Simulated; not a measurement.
# R-3 (COD entry) BaTiB2O6, displaced supercell (120 atoms): repeated cells from small to large, part 3 of 3

Wanted: cost and convergence against size for R-3 (COD entry) BaTiB2O6, displaced supercell (120 atoms).

Kohn-Sham DFT, PBE, PAW (set soft_2), plane waves.

The cell: 12 Ba, 12 Ti, 24 B and 72 O. No spin–orbit coupling is included.

So far. Step 11 (Truncated density matrix, 2160 atoms): The energy lies 4.98 meV/atom below the dense-mesh reference. Step 12 (Support functions, 3840 atoms): The energy lies 4.98 meV/atom below the dense-mesh reference.

## Step 13: Truncated density matrix, 3840 atoms

Cutting the density matrix at a range is meant to remove the step that grows fastest with size; it needs a cell with a gap.

This step: Kohn-Sham DFT, PBE, PAW (set soft_2), localised support functions (medium), truncated density matrix.

Contents of input.yaml:

```yaml
crystal:
  lattice:
    - [10.041, -0.0502, 0.0]
    - [-5.06398, 8.72086, 0.0]
    - [0.0, 0.0, 16.3844]
  atoms:
    [... the 120 atom lines of step 2 ...]
  supercell: [4, 4, 2]
kpoints:
  mp_grid: { grid: [1, 1, 1] }
hamiltonian:
  xc: pbe
scf:
  occupations: { method: fermi_dirac, width: 0.05 }
  eigensolver:
    kind:
      support_functions: { accuracy: medium, density_matrix: { truncated: {} } }
    mixed_precision: true
  max_iter: 150
output:
  forces: true
```

Run with:

```bash
dft run input.yaml --threads 32 --pin off --max-ram 92160MiB --backend cuda --events-out ev --progress --plain --runs-dir out --max-vram 78GiB
```

Numbers of over 12 decimals in the logs are rounded to 6 here.

The log of the run:

```text
[...]
Crystal: 3840 atoms, lattice volume = 45777.722 Å³
Basis set: ecut = 464 eV, 1038909 PW (Γ), exchange–correlation on 600×600×480 points (8 copies of the dense FFT grid, shifted against one another)
Bands: 12608, of which v1, the nominal top of the filled ones, is band 12288 counted from 1 (12287 counted from 0)
Symmetry: 1 space group operations
k-points: 1
[...]
SCF iter   1: F=—  HF=-4675617.923533 eV  |F-HF|=—  |Δ(HF+E_count)|=         —  Δρ=7.60e-2  dr2=2.60e3  ethr=1.00e-1
[...]
SCF iter   5: F=—  HF=-4676555.961330 eV  |F-HF|=—  |Δ(HF+E_count)|=    1.10e0  Δρ=6.47e-3  dr2=2.14e1  ethr=4.13e-4  κ⁻¹=6.3e-3(r=3)
SCF iter   6: F=—  HF=-4676562.557877 eV  |F-HF|=—  |Δ(HF+E_count)|=    6.60e0  Δρ=3.82e-3  dr2=6.39e0  ethr=8.69e-5  κ⁻¹=3.4e-3(r=4)
[...]
SCF iter  32: F=—  HF=-4676570.714747 eV  |F-HF|=—  |Δ(HF+E_count)|=   2.57e-2  Δρ=3.78e-5  dr2=9.55e-4  ethr=4.41e-10  κ⁻¹=9.9e-4(r=7)
[...]
SCF iter  34: F=-4676570.762466 eV  HF=-4676570.762471 eV  |F-HF|=5.19e-6  |Δ(HF+E_count)|=   2.35e-2  Δρ=3.94e-6  dr2=6.63e-6  ethr=5.69e-11
[...]
SCF 1 converged in 34 iterations: F = -4676571.757093 eV  dr2 = 6.63e-6
[...]
SCF converged after 34 iterations
[...]
Free energy (F): -4676571.757093 eV
[...]
Internal energy: -4676571.757092 eV  (E = F + TS)
E sigma→0 (E₀):  -4676571.757092 eV
Entropy (-TS):   -0.000001 eV (-0.000 meV/atom)
Fermi energy:    8.215549 eV
[...]
Σ components = -4676571.757093   (vs F -4676571.757093, Δ=0.00e0)
--- Forces (eV/Å), atoms counted from 1 ---
  atom   1  Ba     0.10941372    -0.09079170    -0.13254653
  atom   2  Ba     0.35428098     0.02538727    -0.17862724
  atom   3  Ba    -0.11037240    -0.49094141    -0.22659016
  atom   4  Ti     0.13711225    -0.81513706     1.85418821
  atom   5  Ti    -0.67637447     0.12383047    -0.49530617
  atom   6  Ti     0.18655787    -1.19510479    -0.87636103
  [... forces on the other 3834 atoms ...]
  max |Σ_I F_I| component: 8.99e-2 eV/Å
```

Elapsed: 3.7 min, on 1 × NVIDIA GB200 with 32 threads of Arm Neoverse V2, shared host; peak memory 21 GiB.

That memory is the host's.

The program repeats the typed cell 4×4×2 times, 3840 atoms in all; totals in the log are those of the whole repeated cell, and force differences are taken after averaging over the copies of each atom.

The energy lies 4.99 meV/atom below the dense-mesh reference.

## Step 14: Scaling with size

Differences are against the typed cell on a 3×3×2 mesh, which samples like Γ on 2160 atoms (r.m.s. force component 1.11 eV/Å, gap 1.70 eV). Every repeated cell is solved at Γ, and forces are averaged over the copies of each atom. Hardware: 1 × NVIDIA GB200 with 32 threads of Arm Neoverse V2, shared host.

```tsv
atoms	repeats	basis	Δ force, r.m.s. (meV/Å)	Δ energy (meV/atom)	less plane waves of the same size (meV/atom)	gap (eV)	spread among copies (meV/Å)	SCF cycles	time	host memory (GiB)
120	1×1×1	plane waves	28.0	15.2	-	1.58	-	10	2.1 s	1.4
120	1×1×1	support functions	28.0	10.1	-5.1	1.58	-	13	5.9 s	1.1
480	2×2×1	plane waves	0.395	0.0827	-	1.70	0	10	5.8 s	1.8
480	2×2×1	support functions	1.76	-4.88	-5.0	1.70	0.073	14	30 s	2.0
1080	3×3×1	plane waves	0.056	-0.009	-	1.70	0	11	49 s	3.4
1080	3×3×1	support functions	1.59	-4.97	-5.0	1.70	0.07	15	58 s	4.1
1080	3×3×1	truncated density matrix	1.54	-4.97	-5.0	-	0.021	15	67 s	3.7
2160	3×3×2	support functions	1.57	-4.98	-	1.70	0.064	17	3.8 min	7.7
2160	3×3×2	truncated density matrix	1.50	-4.98	-	-	0.018	17	56 s	7.0
3840	4×4×2	support functions	1.56	-4.98	-	1.70	0.053	17	7.8 min	19
3840	4×4×2	truncated density matrix	1.51	-4.99	-	-	0.03	34	3.7 min	21
```

## Step 15: What the reference run shows

With the settings judged, the reference run is read for its physics.

Length of the force by element:

```tsv
element	coordination	atoms	mean length of the force (eV/Å)	spread	least	most
B	all	24	2.12	1.11	0.514	4.92
Ba	all	12	0.403	0.136	0.103	0.567
O	all	72	1.58	1.03	0.244	5.47
Ti	all	12	1.78	0.786	0.721	3.07
```

Löwdin charges by element (they lack the spilled electrons, 0.049 e an atom on average):

```tsv
element	coordination	atoms	mean charge (e)	spread	least	most
B	all	24	0.481	0.0074	0.463	0.494
Ba	all	12	1.85	0.0017	1.84	1.85
O	all	72	-0.616	0.0188	-0.659	-0.569
Ti	all	12	1.38	0.0138	1.36	1.41
```

Density of states as counts of states in windows of 1 eV (from the Fermi level), total and some projections:

```tsv
from (eV)	to (eV)	total	O p	Ti d	B p	Ba p
-18	-17	2.4	0.0	0.0	0.5	0.0
-17	-13	0.0	0.0	0.0	0.0	0.0
-13	-12	30.4	1.1	0.1	0.3	28.8
-12	-11	41.5	1.4	0.1	0.4	39.1
-11	-9	0.0	0.0	0.0	0.0	0.0
-9	-8	17.9	12.4	1.4	0.3	0.0
-8	-7	44.5	31.1	4.1	2.8	0.2
-7	-6	65.7	47.0	4.3	8.4	0.7
-6	-5	60.9	43.3	2.4	10.2	0.8
-5	-4	43.2	34.4	5.8	1.2	0.3
-4	-3	82.3	72.6	4.3	1.8	0.6
-3	-2	84.6	79.5	1.6	0.6	0.5
-2	-1	31.6	30.1	0.6	0.1	0.1
-1	0	1.3	1.3	0.0	0.0	0.0
0	1	1.4	0.1	1.2	0.1	0.0
1	2	39.1	5.2	31.3	1.3	0.0
2	3	31.7	5.5	24.4	0.6	0.0
3	4	23.1	2.8	9.8	4.7	0.0
4	5	46.7	6.1	12.3	5.8	0.0
```

Between -26 and -18 eV lie 142 more states.

The stored curve holds about 648 of the 768 electrons; the rest, give or take the few that broadening carries across the Fermi level, lie in deeper levels below its range.

Not all projections were asked for or kept, so they needn't add up to the total.

The levels nearest the highest filled one (over half full), pooled over k-points and spins:

```tsv
level less the highest filled one (eV)	occupation
-0.146	2
-0.146	2
-0.121	2
-0.121	2
-1.0e-4	2
0	2
1.70	0
1.70	0
1.76	0
1.76	0
1.77	0
1.77	0
```

Mean Löwdin charges: B +0.48, Ba +1.85, O -0.62, Ti +1.38 e (they miss 0.76 % of the electrons, so they add up to more than the cell's charge). The largest share in the top eV of filled states is O p (97 % of the projected weight), and in the lowest eV of empty states Ti d (82 % of the projected weight).

## Step 16: What came out

```json
{
 "free energy per atom": "-1217.8522 eV/atom",
 "density": "4.218 g/cm³",
 "pressure": "6.709 GPa",
 "r.m.s. force component": "1.109 eV/Å",
 "gap (highest filled to lowest empty level)": "1.7 eV",
 "wall time of the 12 DFT runs": "20 min"
}
```

In words: Repeating the cell at Γ samples more k-points: in plane waves the energy difference from the dense mesh goes from 15.2 meV/atom at 120 atoms to -0.009 at 1080, and the force difference from 28 to 0.056 meV/Å; the gap goes from 1.58 to 1.70 eV. With plane waves, the time grows as the 2.6 power of the atom count between the two largest sizes, 480 and 1080 atoms. With support functions, the time grows as the 1.2 power of the atom count between the two largest sizes, 2160 and 3840 atoms. With the truncated density matrix, the time grows as the 2.4 power of the atom count between the two largest sizes, 2160 and 3840 atoms (17 and 34 SCF cycles). At 3840 atoms truncation (run in mixed precision) changes the energy by -0.0054 meV/atom and takes 0.47 times the time of the full density matrix. At equal size the support functions lie 5.0 to 5.1 meV/atom below plane waves, likely because their grid holds more waves than 420 eV; no run tests this. Support functions take 2.8 times the time of plane waves at 120 atoms and 1.2 times at 1080, so no crossover is reached among the sizes that both ran; the two slopes would cross near 2000 atoms, a rough extrapolation.

Between filled and empty levels lie 1.70 eV (on the run's k-points); a semilocal functional tends to put such gaps too low.

**Limits.** The geometry was built by rule, was displaced at random and isn't relaxed at this level: its force components are 1.1 eV/Å r.m.s. The pressure of 6.7 GPa belongs to a cell and atoms that aren't relaxed at this level.

[Logs are printed without paths, hosts, clocks, repeated set-up lines and the standing remarks that a program may print on its own settings, such as how far it seeks lower states.]

[Hosts, paths, dates, database ids (printed as entryN), source tags and the programs' standing remarks are cut or masked in the printed files.]
